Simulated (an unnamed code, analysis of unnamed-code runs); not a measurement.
# C (Fd-3m): SiV (split vacancy), q = 0, part 2 of 2

Aim: the structure, spin and electronic states of SiV (split vacancy) in C (Fd-3m) with charge 0. The model is a cell of 64 host atoms with 2 C taken out and 1 Si put in.

unnamed code; plane-wave PAW DFT, HSE06; relaxation and single points of a defect supercell.

So far. Step 2 (Relaxation, HSE06): Neighbours of the added atoms: Si63: C26 1.99, C41 2.00, C12 2.00 Å.

In doubt: a hybrid run on one k-point (step 3), which bears on gaps, levels and energies.

## Step 3: Single point

Level of this step: plane-wave PAW DFT, HSE06; single point of a neutral defect supercell on the structure relaxed with HSE06 (unnamed code).

This run also reports how far each state near the gap is spread, and the spin density at the nuclei.

Input file q0_M2.point/input.yaml:

```yaml
crystal:
  checkpoint: "../q0_M2.relax_smeared.run"
  host: checkpoint
basis:
  ecutwfc: 420
  xc_grid: 2
hamiltonian:
  xc: hse06
kpoints:
  mp_grid: { grid: [1, 1, 1] }
magnetization:
  spin_polarized: true
  initial_magnetization: 2
  spin_locking: { lock_magnetization: hard }
scf:
  occupations: { method: fermi_dirac, width: 0.01 }
  max_iter: 100
output:
  forces: true
  eigenvalues: true
  charged_corrections:
    epsilon: 5.85
    static_epsilon: 5.85
    defect_position: [0.4375, 0.4375, 0.5625]
  eigenstates: { localisation: true }
  populations: true
  efg: {}
  write_density: true
  write_potential: true
  volumetric_format: npy
checkpoint:
  read: "../q0_M2.relax_smeared.run"
  write: "../q0_M2.point.run"
  compress: false
  write_wavefunctions: false
  write_every: 100000
```

Run with:

```bash
$ dft run input.yaml --threads 4 --pin off --max-ram 11304MiB --backend cpu --events-out ev --progress --plain --runs-dir out
```

Numbers of over 12 decimals in the logs are rounded to 6 here.

Log:

```text
[...]
Warning: the atoms were moved onto the symmetric positions of the space group found under crystal.symmetry.tolerance 1.0e-5 (fractional; [...]
Warning: at least one further symmetry operation maps every atom of the structure, as the run holds it, onto an atom to within 3.36e-5 (fractional), and is not used: no operation is sought that the atoms, as the run holds them, miss by more than 2.00e-5, [...]
Warning: checkpoint.read: the run can stay near the saved state's solution: 60 site(s) moved relative to the saved geometry (max |Δs| = 6.517e-6 fractional); [...]
crystal.checkpoint: the structure is that of <dir>, a `relax` run, at its step 5: its result, under hse06 at a charge of 0 e; 63 atoms read, 0 with a starting moment; crystal.structure_sha256 for this input is
[...]
Crystal: 63 atoms, lattice volume = 364.472 Å³
Basis set: ecut = 420 eV, 7123 PW (Γ), exchange–correlation on 96×96×96 points (8 copies of the dense FFT grid, shifted against one another)
Bands: 190, of which v1, the nominal top of the filled ones, is band 126 counted from 1 (125 counted from 0)
Symmetry: 6 space group operations
[...]
k-points: 1
[...]
SCF iter   7: F=-16175.672308 eV  HF=-16175.672306 eV  |F-HF|=1.83e-6  |Δ(HF+E_count)|=   6.70e-7  Δρ=2.70e-5 (↑2.70e-5 ↓2.52e-5)  dr2=5.37e-7  dr2_m=2.01e-6  M=2.000 μB ∫|m|=2.113 μB  ethr=1.04e-8  ⟨swp⟩=3.5  Hψ=733  notcnv=0
SCF 1 stopped early in 7 iterations: F = -16175.672308 eV  dr2 = 5.37e-7
[...]
Frozen-core exchange: fock
SCF iter   1: F=—  HF=-16180.266049 eV  |F-HF|=—  |Δ(HF+E_count)|=         —  Δρ=5.16e-3 (↑5.08e-3 ↓5.16e-3)  dr2=1.54e-1  dr2_m=1.57e-3  M=2.000 μB ∫|m|=2.175 μB  β_m=0.30  ethr=2.13e-9  ⟨swp⟩=16.5  Hψ=3050  notcnv=0
[...]
SCF iter   6: F=-16180.262665 eV  HF=-16180.262663 eV  |F-HF|=1.90e-6  |Δ(HF+E_count)|=   9.24e-6  Δρ=4.48e-5 (↑4.00e-5 ↓4.48e-5)  dr2=2.63e-6  dr2_m=5.28e-6  M=2.000 μB ∫|m|=2.222 μB  ethr=2.13e-9  ⟨swp⟩=5.0  Hψ=1006  notcnv=0
SCF 2 stopped early in 6 iterations: F = -16180.262665 eV  dr2 = 2.63e-6
[...]
hybrid outer 1: dexx = +7.952e-2 eV, tail = 4.42e-5 eV
SCF iter   1: F=—  HF=-16180.261778 eV  |F-HF|=—  |Δ(HF+E_count)|=         —  Δρ=2.29e-5 (↑2.29e-5 ↓1.84e-5)  dr2=1.77e-6  dr2_m=7.81e-7  M=2.000 μB ∫|m|=2.223 μB  β_m=0.30  ethr=8.78e-8  ⟨swp⟩=7.0  Hψ=968  notcnv=0
[...]
SCF iter   8: F=-16180.261780 eV  HF=-16180.261780 eV  |F-HF|=4.47e-10  |Δ(HF+E_count)|=   1.42e-9  Δρ=2.25e-7 (↑1.81e-7 ↓2.25e-7)  dr2=5.49e-10  dr2_m=1.58e-11  M=2.000 μB ∫|m|=2.224 μB  ethr=1.99e-12  ⟨swp⟩=7.0  Hψ=697  notcnv=0
SCF 3 converged in 8 iterations: F = -16180.261780 eV  dr2 = 5.49e-10
[...]
Magnetization: 2.0000 μB (127.0000 up, 125.0000 down)
Absolute magnetization: 2.2299 μB (∫|ρ↑−ρ↓|, with the PAW one-centre terms)
[...]
Per-site moments (μB) at R_I (Å): [(0.00604784, 0.635154), (0.016225, 0.631536), (0.016225, 0.631536), [... 60 left out ...]
Free energy (F): -16180.261780 eV
[...]
Internal energy: -16180.261780 eV  (E = F + TS)
E sigma→0 (E₀):  -16180.261780 eV
Fermi energy:    13.969118 (↑ 15.822778, ↓ 13.362590) eV
[...]
--- Forces (eV/Å), atoms counted from 1 ---
  atom   1  C     -0.00045443    -0.00045443     0.00045443
  atom   2  C      0.00005668     0.00077458     0.00017636
  [... 9 atoms left out ...]
  atom  12  C     -0.00011100    -0.00011100     0.00041822
  [... 9 atoms left out ...]
  atom  22  C     -0.00005269     0.00003497    -0.00003497
  [... 3 atoms left out ...]
  atom  26  C     -0.00011100    -0.00041822     0.00011100
  atom  27  C     -0.00015896     0.00063838     0.00005185
  atom  28  C     -0.00023219     0.00003553     0.00027278
  [... 8 atoms left out ...]
  atom  37  C      0.00003497    -0.00005269    -0.00003497
  [... 3 atoms left out ...]
  atom  41  C     -0.00041822    -0.00011100     0.00011100
  [... 14 atoms left out ...]
  atom  56  C     -0.00005185     0.00063838     0.00015896
  [... 2 atoms left out ...]
  atom  59  C      0.00003497     0.00003497     0.00005269
  [... 3 atoms left out ...]
  atom  63  Si     0.00046435     0.00046435    -0.00046435
  max |Σ_I F_I| component: 6.58e-6 eV/Å
--- PAW observables at the nuclei: V_zz in 10²¹ V/m², potentials from the cell's mean, atoms counted from 1 ---
  [... 22 lines on atoms farther from the defect left out ...]
  atom  12  C  V_zz =    -1.505715   η = 0.1795   by run symmetry: allowed
            electrostatic potential = -419.614756 V   contact ρ = 864.375938 e/Å³   contact ρ_s (e/Å³): all electrons +0.400653, valence +0.551387
  [... 18 lines on atoms farther from the defect left out ...]
  atom  22  C  V_zz =    -1.504657   η = 0.1795   by run symmetry: allowed
[...]
atom  26  C  V_zz =    -1.505715   η = 0.1795   by run symmetry: allowed
[...]
atom  27  C  V_zz =    +0.390201   η = 0.4649   by run symmetry: allowed
[...]
atom  28  C  V_zz =    +0.390147   η = 0.4647   by run symmetry: allowed
[...]
atom  37  C  V_zz =    -1.504657   η = 0.1795   by run symmetry: allowed
[...]
atom  41  C  V_zz =    -1.505715   η = 0.1795   by run symmetry: allowed
[...]
atom  56  C  V_zz =    +0.390201   η = 0.4649   by run symmetry: allowed
[...]
atom  59  C  V_zz =    -1.504657   η = 0.1795   by run symmetry: allowed
[...]
atom  63  Si V_zz =    +0.904944   η = 0.0000   by run symmetry: allowed
[...]
--- Band table (eV) ---
[...]
--- Löwdin populations: 63 sites ---
  site symbol       q [e]    m [muB]
     0      C      3.9830     0.0080
     1      C      3.9794     0.0244
  [... 9 atoms left out ...]
    11      C      4.1872     0.2349
  [... 9 atoms left out ...]
    21      C      4.1871     0.2351
  [... 3 atoms left out ...]
    25      C      4.1872     0.2349
    26      C      3.9766     0.0068
    27      C      3.9766     0.0068
  [... 8 atoms left out ...]
    36      C      4.1871     0.2351
  [... 3 atoms left out ...]
    40      C      4.1872     0.2349
  [... 14 atoms left out ...]
    55      C      3.9766     0.0068
  [... 2 atoms left out ...]
    58      C      4.1871     0.2351
  [... 3 atoms left out ...]
    62     Si      3.0597    -0.1178
  spilling = 0.003765 (of n_electrons = 252.000000)
```

It took 79 s on 4 threads of Arm Neoverse V1, shared host; peak memory 1.2 GiB; 4.8 min of CPU time.

Reading the cycles: dr2 is the Hartree energy of the density residual (eV), the measure of convergence; HF is the Harris–Foulkes estimate of the energy, which meets the free energy F at convergence.

States next to the filling edge at the first k-point, on the run's own zero (eigenstates.tsv). The participation number counts the atoms that a state is spread over, of 63; bands count from 0.

| spin | band | energy (eV) | occupation | participation | largest share on | share |
| --- | --- | --- | --- | --- | --- | --- |
| down | 119 | 9.762 | 1.00 | 21.6 | Si63 | 0.13 |
| down | 120 | 11.542 | 1.00 | 44.6 | C12 | 0.05 |
| down | 121 | 11.542 | 1.00 | 44.6 | C26 | 0.05 |
| down | 122 | 11.704 | 1.00 | 14.4 | Si63 | 0.14 |
| down | 123 | 11.704 | 1.00 | 14.4 | Si63 | 0.14 |
| down | 124 | 12.182 | 1.00 | 59.6 | C8 | 0.02 |
| down | 125 | 14.550 | 0.00 | 15.8 | C26 | 0.15 |
| down | 126 | 14.550 | 0.00 | 15.8 | C22 | 0.12 |
| down | 127 | 18.276 | 0.00 | 48.7 | C1 | 0.04 |
| down | 128 | 18.289 | 0.00 | 52.3 | C5 | 0.03 |
| down | 129 | 18.289 | 0.00 | 52.3 | C29 | 0.03 |
| up | 121 | 11.015 | 1.00 | 16.3 | C12 | 0.13 |
| up | 122 | 11.182 | 1.00 | 32.4 | C59 | 0.08 |
| up | 123 | 11.182 | 1.00 | 32.4 | C37 | 0.08 |
| up | 124 | 12.156 | 1.00 | 59.5 | C8 | 0.02 |
| up | 125 | 13.388 | 1.00 | 24.8 | C26 | 0.10 |
| up | 126 | 13.388 | 1.00 | 24.8 | C12 | 0.11 |
| up | 127 | 18.254 | 0.00 | 48.9 | C1 | 0.04 |
| up | 128 | 18.269 | 0.00 | 52.4 | C5 | 0.03 |
| up | 129 | 18.269 | 0.00 | 52.4 | C17 | 0.03 |
| up | 130 | 18.313 | 0.00 | 55.0 | C1 | 0.03 |
| up | 131 | 18.382 | 0.00 | 50.5 | C17 | 0.03 |

Under HSE06 at the zone centre alone, the highest filled state is spin up, spread over 25 of 63 atoms, and the lowest empty one, 1.16 eV above it, is spin down, spread over 16 of 63 atoms.

Löwdin populations of the atoms near the centre, and their excess over far atoms of the same element, which can also hold differences between inequivalent host sites (the log counts sites from 0):

| atom | distance from the centre (Å) | electrons | excess |
| --- | --- | --- | --- |
| Si63 | 0.01 | 3.060 | - |
| C26 | 1.99 | 4.187 | 0.206 |
| C22 | 1.99 | 4.187 | 0.206 |
| C59 | 1.99 | 4.187 | 0.206 |
| C12 | 2.00 | 4.187 | 0.206 |
| C41 | 2.00 | 4.187 | 0.206 |
| C37 | 2.00 | 4.187 | 0.206 |
| C27 | 2.67 | 3.977 | -0.005 |

The largest moments in the atoms' spheres: C59 0.11, C22 0.11, C37 0.11, C12 0.11, C26 0.11, C41 0.11 μB.

Contact couplings A = (2/3) μ0 ge μB gN μN ρs / (2S h), for each element's most abundant magnetic isotope:

| atom | isotope | distance from the centre (Å) | contact spin density (e/Å³) | A (MHz) |
| --- | --- | --- | --- | --- |
| Si63 | 29Si | 0.01 | -1.32 | 86.9 |
| C22 | 13C | 1.99 | 0.401 | 33.4 |
| C37 | 13C | 2.00 | 0.401 | 33.4 |
| C59 | 13C | 1.99 | 0.401 | 33.4 |
| C12 | 13C | 2.00 | 0.401 | 33.4 |
| C26 | 13C | 1.99 | 0.401 | 33.4 |
| C41 | 13C | 2.00 | 0.401 | 33.4 |
| C49 | 13C | 3.14 | -0.0513 | -4.3 |
| C50 | 13C | 3.14 | -0.0513 | -4.3 |
| C58 | 13C | 3.14 | -0.0513 | -4.3 |

Spin density in the bc plane at fractional x = 0.437, through the centre, with atoms of C and Si within 0.45 Å of it.

Values in e/Å³, 11 rows by 16 columns, each cell a mean:
```
 0.02  0.02  0.00  0.00  0.00  0.00  0.00  0.00  0.01  0.01  0.00  0.00  0.00  0.00  0.00  0.00
 0.00  0.00 -0.01  0.00  0.00  0.00  0.00  0.00  0.00  0.01  0.00  0.00  0.00  0.00  0.00  0.00
 0.00  0.00  0.00  0.02  0.10  0.07  0.01  0.00  0.00  0.00  0.00  0.00  0.01  0.00  0.00  0.00
 0.00  0.00  0.00  0.03  0.09  0.07  0.01 -0.01 -0.01  0.00  0.00  0.00  0.01  0.01  0.00  0.00
 0.00  0.00  0.00  0.00  0.00  0.00  0.00  0.00 -0.01 -0.01  0.00  0.00  0.00  0.00  0.00  0.00
 0.01  0.00  0.00  0.00  0.00 -0.01 -0.01  0.00  0.03  0.05  0.03  0.00  0.00  0.00  0.00  0.00
 0.00  0.01  0.01  0.00  0.00  0.00  0.00  0.00  0.05  0.14  0.08  0.01  0.00  0.00  0.00  0.00
 0.00  0.00  0.00  0.00  0.00  0.00  0.00  0.00  0.01  0.02  0.01 -0.01  0.00  0.00  0.00  0.00
 0.00  0.00  0.00  0.00  0.01  0.01  0.00  0.00  0.00  0.00  0.00  0.00  0.01  0.02  0.01  0.00
 0.00  0.00  0.00  0.00  0.00  0.00  0.00  0.00  0.00  0.00  0.00  0.00  0.01  0.02  0.01  0.00
 0.01  0.01  0.00  0.00  0.00  0.00  0.00  0.00  0.00  0.00  0.00  0.00  0.00  0.00  0.00  0.00
```
Columns run along b (7.1 Å), rows up along c (7.1 Å). Atoms in or near the plane, at fractional coordinates: C at (0.12, 0.37), C at (0.37, 0.12), C at (0.13, 0.87), C at (0.87, 0.12), C at (0.63, 0.88), C at (0.88, 0.62), C at (0.00, 0.50), C at (0.50, 0.00), C at (0.74, 0.25), Si at (0.44, 0.56).

Electrostatic potential energy in the bc plane at fractional x = 0.437, through the centre, with atoms of C and Si within 0.45 Å of it. With pseudopotentials it is smooth inside the atoms' cores, unlike the true potential.

Ten even steps from '0' (-31 eV) to '9' (14 eV), each cell a mean:
```
36789999843677999984
76237999987623799998
85016999999612789999
97456789999865547999
99875479999997305899
99986689889998536789
99999886436899875238
89999972002799985127
57999961001699997555
05899972002799999872
26789987447889999984
75348999889856899998
85127899999745789999
97555589999876547999
99872169999997105899
99983267899998426789
99998752489999875248
89999851278999985127
57999975555799997555
15899998720589999872
```
Columns run along b (7.1 Å; values clipped at the 3rd and 97th percentile), rows up along c (7.1 Å). Atoms in or near the plane, at fractional coordinates: C at (0.12, 0.37), C at (0.37, 0.12), C at (0.13, 0.87), C at (0.87, 0.12), C at (0.63, 0.88), C at (0.88, 0.62), C at (0.00, 0.50), C at (0.50, 0.00), C at (0.74, 0.25), Si at (0.44, 0.56).

Valence density in the bc plane at fractional x = 0.437, through the centre, with atoms of C and Si within 0.45 Å of it. It is the smooth field of the valence electrons, not physical close to the nuclei.

Ten even steps from '_' (0.1 e/Å³) to '@' (1.6 e/Å³), each cell a mean:
```
%%%%**--..____..--++%%@@**--..____..--++
**%%@@**--..____..::++%%@@**==..____..::
--**@@@@**--..____..::++%%@@##--..____..
..--**@@@@++::..____..::++@@@@##--..____
__..--++%%##==..______..::++%%@@**--..__
____..::==**==::......__..::++%%@@**--..
..____..::------::......__..::++%%@@**--
--..______..::::____....____..::**%%@@**
**--..____......____......____..--**@@@@
%%**::..____....____::::..______..--**@@
@@@@**--..__......::------::..____..--**
**@@%%++--..__......::++**++--..____..--
--**%%%%**::..______..==##%%**--..____..
..--##@@@@++::..______::++%%@@**--..____
__..--##@@%%++::..____..--**@@@@**--..__
____..--**@@@@**--..____..--**@@@@**--..
..____..--**@@@@**--..____..--**%%%%**--
--..____..--**%%@@**--..____..--**%%@@**
**--..____..--**@@@@**--..____..--**@@@@
%%**--..____..--**@@%%**--..____..--**@@
```
Columns run along b (7.1 Å), rows up along c (7.1 Å). Atoms in or near the plane, at fractional coordinates: C at (0.12, 0.37), C at (0.37, 0.12), C at (0.13, 0.87), C at (0.87, 0.12), C at (0.63, 0.88), C at (0.88, 0.62), C at (0.00, 0.50), C at (0.50, 0.00), C at (0.74, 0.25), Si at (0.44, 0.56).

From the caveats of place-levels on the HSE06 run of this state at the zone centre alone, each cut to its opening words:

- charge 0 (2 μB): its only k-point is the zone centre, where a defect's energies can be off by tenths of an eV or more
- charge 0 (2 μB): flagged: gap may close across zone
- charge 0 (2 μB): flagged: stability check not made

## Step 4: What came out

| Item | Value |
| --- | --- |
| charge | 0 |
| total moment | 2.00 μB, locked in the input |
| energy gained in the first finished relaxation of this state as set up | 5.18 eV, from the start as set up |
| largest displacement from the places given at the start | 0.11 Å |
| atoms nearest to the centre | Si 0.01, C 1.99, C 1.99, C 1.99, C 2.00, C 2.00, C 2.00 Å |
| highest filled state at the first k-point | spin up, spread over 25 of 63 atoms |
| lowest empty state at the first k-point | 1.16 eV above it, spin down, spread over 16 of 63 atoms |
| largest contact hyperfine coupling | 87 MHz (29Si, Si63) |

At charge 0 the cell relaxes by 5.18 eV from its start (a figure that depends in part on that start) in its first finished relaxation; after the last one (HSE06) atoms stand up to 0.11 Å from the places given at the start; at the first k-point the highest filled state is spread over 25 of 63 atoms and the lowest empty one lies 1.16 eV above it. place-levels (HSE06) holds charge 0 at 2 μB. The energy fell by 5.180 eV from the randomly displaced start; against the sites as typed, C41 ends farthest off, by 0.11 Å, once the mean shift is taken out. Keep in mind: sampling at the zone centre alone can move energies of charged and open-shell states by tenths of an eV or more in cells of this size; the images are only 7.1 Å apart.

[Logs are printed without paths, hosts, clocks, repeated set-up lines and the standing remarks that a program may print on its own settings, such as how far it seeks lower states.]

[Hosts, paths, dates, database ids (printed as entryN), source tags and the programs' standing remarks are cut or masked in the printed files.]

[A defect's name tells the site on which it was built; relaxed atoms can leave that site.]

[For some hosts the program warned that the k-mesh of the response run may be too coarse for force constants and the static dielectric constant; such warnings are not shown here.]
